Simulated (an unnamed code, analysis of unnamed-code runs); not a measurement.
# V_F (site 2) in SrMgF4 (Cmc2_1), charge 0

How does the lattice of SrMgF4 (Cmc2_1) respond to V_F (site 2) at charge 0, and which states lie at the filling edge? The model is a cell of 216 host atoms with 1 F taken out.

Calculated with the unnamed code; plane-wave PAW DFT, PBEsol; relaxation and single points of a defect supercell.

### 1. The structure

The cell holds 215 atoms: 36 Sr, 36 Mg and 143 F. Its edges and angles: a = 11.789 Å, b = 16.816 Å, c = 15.006 Å, α = 90.0°, β = 105.2°, γ = 90.0°. It derives from SrMgF4 (space group Cmc2_1). Nearest the centre at fractional (0.280, 0.397, 0.339): Mg4 at 1.96 Å, Sr97 at 2.48 Å, Sr26 at 2.48 Å, F10 at 2.75 Å, F30 at 2.78 Å, F104 at 2.79 Å, F32 at 2.79 Å, F83 at 2.85 Å.

Screening for the image-charge correction: ε∞ = (2.24, 2.16, 2.21), ε0 = (7.57, 17.43, 8.17), computed on the host (DFPT, PBEsol).

The cell's shortest repeat is 11.8 Å.

Spin is on, and the cell's moment is fixed at 1 μB.

### 2. Geometry, PBEsol

Each atom starts 0.08 Å or so off its site in a random direction. Forces are taken at the zone centre alone. The electron count is odd, so at least one spin is unpaired; this run locks the moment at 1 μB.

File q0_M1.relax_smeared/input.yaml:

```yaml
crystal:
  lattice:
    - [3.92954241, 0.0, 0.0]
    - [0.0, 0.0, -5.60544455]
    - [-1.96477121, 7.24099397, 0.0]
  atoms:
    - { symbol: Sr, position: [0.65978086, 0.96071769, 0.31956173] }
    - { symbol: Sr, position: [0.34021914, 0.46071769, 0.68043828] }
    - { symbol: Mg, position: [0.08398641, 0.40507463, 0.16797282] }
    - { symbol: Mg, position: [0.91601359, 0.90507463, 0.83202718] }
    - { symbol: F, position: [0.16138361, 0.69183168, 0.32276723] }
    - { symbol: F, position: [0.83861639, 0.19183168, 0.67723277] }
    - { symbol: F, position: [0.96475312, 0.56635698, 0.92950623] }
    - { symbol: F, position: [0.03524688, 0.06635698, 0.07049377] }
    - { symbol: F, position: [0.20213449, 0.21277223, 0.40426898] }
    - { symbol: F, position: [0.79786551, 0.71277223, 0.59573102] }
    - { symbol: F, position: [0.58582845, 0.38026579, 0.17165689] }
    - { symbol: F, position: [0.41417155, 0.88026579, 0.82834311] }
  supercell: [3, 3, 2]
  defects: [{ vacancy: 29 }]
basis:
  ecutwfc: 420
  xc_grid: 2
hamiltonian:
  xc: pbesol
kpoints:
  mp_grid: { grid: [1, 1, 1] }
magnetization:
  spin_polarized: true
  initial_magnetization: 1
  spin_locking: { lock_magnetization: hard }
scf:
  occupations: { method: fermi_dirac, width: 0.01 }
  max_iter: 80
output:
  forces: true
  charged_corrections: { epsilon: [2.24, 2.16, 2.21], static_epsilon: [7.57, 17.43, 8.17] }
relax:
  f_tol: 0.01
  max_steps: 80
  random_displacement: { amplitude: 0.08, seed: 8 }
checkpoint:
  write: "../q0_M1.relax_smeared.run"
  compress: false
  write_wavefunctions: true
  write_every: 100000
```

Run with:

```
dft run input.yaml --threads 12 --pin off --max-ram 56524MiB --backend cuda --events-out ev --progress --plain --runs-dir out --max-vram 78GiB
```

Log:

```text
Engine: dft, aarch64-unknown-linux-gnu
[...]
Pseudopotential: Sr, paw, valence charge 10, recommended cutoff 420 eV (normal), Sr.paw
Pseudopotential: Mg, paw, valence charge 10, recommended cutoff 420 eV (normal), Mg.paw
Pseudopotential: F, paw, valence charge 7, recommended cutoff 420 eV (normal), F.paw
Functional definition: PBEsol
[...]
Crystal: 215 atoms, lattice volume = 2870.931 Å³
Basis set: ecut = 420 eV, 56191 PW (Γ), exchange–correlation on 160×240×216 points (8 copies of the dense FFT grid, shifted against one another)
Bands: 1076, of which v1, the nominal top of the filled ones, is band 861 counted from 1 (860 counted from 0)
[...]
k-points: 1
[...]
spin=Collinear: Resta preconditioning applied to the charge; magnetization (m = ρ↑ − ρ↓) channel mixes plain (no charge-response kernel on spin).
SCF iter   2: F=—  HF=-309453.382402 eV  |F-HF|=—  |Δ(HF+E_count)|=    9.74e1  Δρ=2.85e-2 (↑2.84e-2 ↓2.85e-2)  dr2=1.17e2  dr2_m=3.75e-2  M=1.000 μB ∫|m|=1.063 μB  β_m=0.42  ethr=3.10e-3  ⟨swp⟩=3.0  H [...]
[...]
SCF iter  11: F=-309409.186603 eV  HF=-309409.186603 eV  |F-HF|=1.78e-8  |Δ(HF+E_count)|=   1.01e-5  Δρ=3.18e-6 (↑3.17e-6 ↓3.18e-6)  dr2=9.61e-7  dr2_m=5.21e-10  M=1.000 μB ∫|m|=1.017 μB  ethr=1.45e-1 [...]
SCF 1 converged in 11 iterations: F = -309409.186603 eV  dr2 = 9.61e-7
[...]
relax step   1: F+E_penalty+E_count = -309409.18660325 eV  Δ(F+E_penalty+E_count) = +0.000e0 eV  max|allowed force component| = 1.665e0 eV/Å  Δτ_max = 0.0000 Å  (11 SCF iters, dr2 threshold 2.50e-6 eV [...]
[...]
SCF 2 converged in 7 iterations: F = -309411.996065 eV  dr2 = 3.95e-5
[...]
SCF 8 converged in 7 iterations: F = -309414.121940 eV  dr2 = 2.39e-8
[...]
SCF converged after 7 iterations
[...]
```

It took 20 s on 1 × NVIDIA GB200 with 12 threads of Arm Neoverse V2, shared host; peak memory 4.4 GiB; 60 s of CPU time.

Relaxation path:

```tsv
step	energy less that of the first step (eV)	largest force component (eV/Å)
1	0.0000	1.6649
3	-4.9062	0.1010
5	-4.9317	0.0280
7	-4.9344	0.0214
8	-4.9353	0.0053
```

The atoms that moved most (Å, from the sites as typed, ahead of the random displacement, the mean shift of all atoms taken out):

```tsv
atom	dx	dy	dz	length
Sr1	0.000	-0.127	0.074	0.147
F34	0.000	-0.081	0.022	0.084
F24	-0.001	0.072	0.005	0.072
F104	-0.069	0.008	0.008	0.070
F32	0.068	0.006	0.007	0.068
F115	0.001	0.051	0.044	0.067
F155	0.000	-0.035	-0.051	0.062
F12	-0.006	0.040	0.043	0.059
```

The largest force component ends at 0.0053 eV/Å, within the tolerance of 0.01 eV/Å. The energy fell by 4.94 eV, counted from the randomly displaced start.

The atoms nearest to the centre after the run:

```tsv
atom	distance (Å)
Mg4	1.955
Sr97	2.516
Sr26	2.526
F10	2.719
F104	2.732
F32	2.742
F30	2.781
F83	2.887
F12	2.899
```

### 3. Levels and charges at this geometry

This run also reports how far each state near the gap is spread, and the spin density at the nuclei.

File q0_M1.point/input.yaml:

```yaml
crystal:
  checkpoint: "../q0_M1.relax_smeared.run"
  host: checkpoint
basis:
  ecutwfc: 420
  xc_grid: 2
hamiltonian:
  xc: pbesol
kpoints:
  mp_grid: { grid: [1, 1, 1] }
magnetization:
  spin_polarized: true
  initial_magnetization: 1
  spin_locking: { lock_magnetization: hard }
scf:
  occupations: { method: fermi_dirac, width: 0.01 }
  max_iter: 80
output:
  forces: true
  eigenvalues: true
  charged_corrections:
    epsilon: [2.24, 2.16, 2.21]
    static_epsilon: [7.57, 17.43, 8.17]
    defect_position: [0.279539, 0.397277, 0.338616]
  eigenstates: { localisation: true }
  populations: true
  efg: {}
  band_densities: [{ bands: [v1, v1] }, { bands: [c1, c1] }]
  write_density: true
  write_potential: true
  volumetric_format: npy
  elf: true
checkpoint:
  read: "../q0_M1.relax_smeared.run"
  write: "../q0_M1.point.run"
  compress: false
  write_wavefunctions: false
  write_every: 100000
```

Log:

```text
crystal.checkpoint: the structure is that of <dir>, a `relax` run, at its step 8: its result, under pbesol at a charge of 0 e; 215 atoms read, 0 with a starting moment; crystal.structure_sha256 for th [...]
Sr: output.efg is read without spin–orbit coupling, which moves field gradients at and beside such atoms by some per cent and up to a factor of two; PAW files take it under magnetization.noncollinear  [...]
[...]
Crystal: 215 atoms, lattice volume = 2870.931 Å³
[...]
SCF iter   1: F=—  HF=-309414.121940 eV  |F-HF|=—  |Δ(HF+E_count)|=         —  Δρ=5.83e-7 (↑5.83e-7 ↓5.82e-7)  dr2=2.38e-8  dr2_m=7.24e-12  M=1.000 μB ∫|m|=1.016 μB  β_m=0.30  ethr=4.38e-12  ⟨swp⟩=5.0 [...]
[...]
SCF iter   2: F=-309414.121940 eV  HF=-309414.121940 eV  |F-HF|=1.80e-9  |Δ(HF+E_count)|=   2.85e-9  Δρ=2.45e-7 (↑2.45e-7 ↓2.44e-7)  dr2=5.35e-9  dr2_m=4.07e-12  M=1.000 μB ∫|m|=1.016 μB  ethr=1.38e-1 [...]
SCF 1 converged in 2 iterations: F = -309414.121940 eV  dr2 = 5.35e-9
[...]
SCF converged after 2 iterations
[...]
spilling = 0.006502 (of n_electrons = 1721.000000)
--- Band densities, each state counted as filled ---
[...]
```

Run time: 16 s. Hardware: 1 × NVIDIA GB200 with 12 threads; peak memory 3.6 GiB.

From eigenstates.tsv, first k-point; energies on the run's zero. The participation number counts the atoms that a state is spread over, of 215; bands count from 0.

```tsv
spin	band	energy (eV)	occupation	participation	largest share on	share
down	854	2.859	1.00	67.5	F17	0.04
down	855	2.862	1.00	63.5	F154	0.04
down	856	2.867	1.00	57.2	F172	0.06
down	857	2.883	1.00	72.2	F59	0.04
down	858	2.890	1.00	86.0	F155	0.03
down	859	2.912	1.00	94.5	F148	0.03
down	860	9.542	0.00	42.9	Mg4	0.10
down	861	10.101	0.00	41.6	Mg4	0.11
down	862	10.576	0.00	151.4	F11	0.01
down	863	10.675	0.00	100.1	F175	0.02
down	864	10.792	0.00	102.8	Sr156	0.02
up	855	2.861	1.00	63.2	F154	0.04
up	856	2.867	1.00	56.3	F172	0.06
up	857	2.882	1.00	69.7	F59	0.05
up	858	2.889	1.00	85.6	F155	0.03
up	859	2.911	1.00	94.5	F89	0.03
up	860	8.475	1.00	7.8	Mg4	0.29
up	861	9.851	0.00	187.9	Mg4	0.01
up	862	10.566	0.00	150.0	F11	0.01
up	863	10.648	0.00	107.8	F175	0.02
up	864	10.711	0.00	106.0	Sr97	0.02
up	865	11.084	0.00	65.5	Sr97	0.07
```

Under PBEsol at the zone centre alone, the highest filled state is spin up, spread over 8 of 215 atoms, and the lowest empty one, 1.07 eV above it, is spin down, spread over 43 of 215 atoms.

The atoms' spheres hold 0.16 of the 1 μB, none over 0.03 μB.

Contact couplings A = (2/3) μ0 ge μB gN μN ρs / (2S h), for each element's most abundant magnetic isotope:

```tsv
atom	isotope	distance from the centre (Å)	contact spin density (e/Å³)	A (MHz)
F115	19F	2.99	0.440	274.1
F12	19F	2.90	0.432	269.1
F83	19F	2.89	0.431	268.9
F10	19F	2.72	0.372	232.0
F30	19F	2.78	0.337	210.1
F104	19F	2.73	0.214	133.6
F32	19F	2.74	0.214	133.5
Sr26	87Sr	2.53	2.48	-71.5
Sr97	87Sr	2.52	2.47	-71.0
Mg4	25Mg	1.95	1.72	-69.8
```

From the caveats of place-levels on the PBEsol run of this state at the zone centre alone, each cut to its opening words:

- charge 0 (1 μB): its only k-point is the zone centre, where a defect's energies can be off by tenths of an eV or more
- charge 0 (1 μB): its displacements don't fall off away from the defect: farther atoms stand 0.013 Å off the host's places

### 4. Results

| Property | Result |
| --- | --- |
| charge | 0 |
| total moment | 1.00 μB, locked in the input |
| energy gained in the first finished relaxation of this state as set up | 4.94 eV, from the randomly displaced start |
| largest displacement from the ideal sites | 0.15 Å |
| atoms nearest to the centre | Mg 1.95, Sr 2.52, Sr 2.53, F 2.72, F 2.73, F 2.74, F 2.78 Å |
| highest filled state at the first k-point | spin up, spread over 8 of 215 atoms |
| lowest empty state at the first k-point | 1.07 eV above it, spin down, spread over 43 of 215 atoms |
| largest contact hyperfine coupling | 274 MHz (19F, F115) |

In words: At charge 0 the cell relaxes by 4.94 eV from its start (a figure that depends in part on that start) in its first finished relaxation; after the last one (PBEsol) atoms stand up to 0.15 Å from the ideal sites; at the first k-point the highest filled state is spread over 8 of 215 atoms and the lowest empty one lies 1.07 eV above it. place-levels (PBEsol) holds charge 0 at 1 μB, and puts (+1/0) at 5.83 eV above the valence top, with a gap of 6.80 eV. The energy fell by 4.935 eV from the randomly displaced start; against the sites as typed, Sr1 ends farthest off, by 0.15 Å, once the mean shift is taken out. Limits: PBEsol makes the gap too small and tends to spread out bound carriers.

[Logs are printed without paths, hosts, clocks, repeated set-up lines and the standing remarks that a program may print on its own settings, such as how far it seeks lower states.]

[Hosts, paths, dates, database ids (printed as entryN), source tags and the programs' standing remarks are cut or masked in the printed files.]

[A defect's name tells the site on which it was built; relaxed atoms can leave that site.]

[For some hosts the program warned that the k-mesh of the response run may be too coarse for force constants and the static dielectric constant; such warnings are not shown here.]
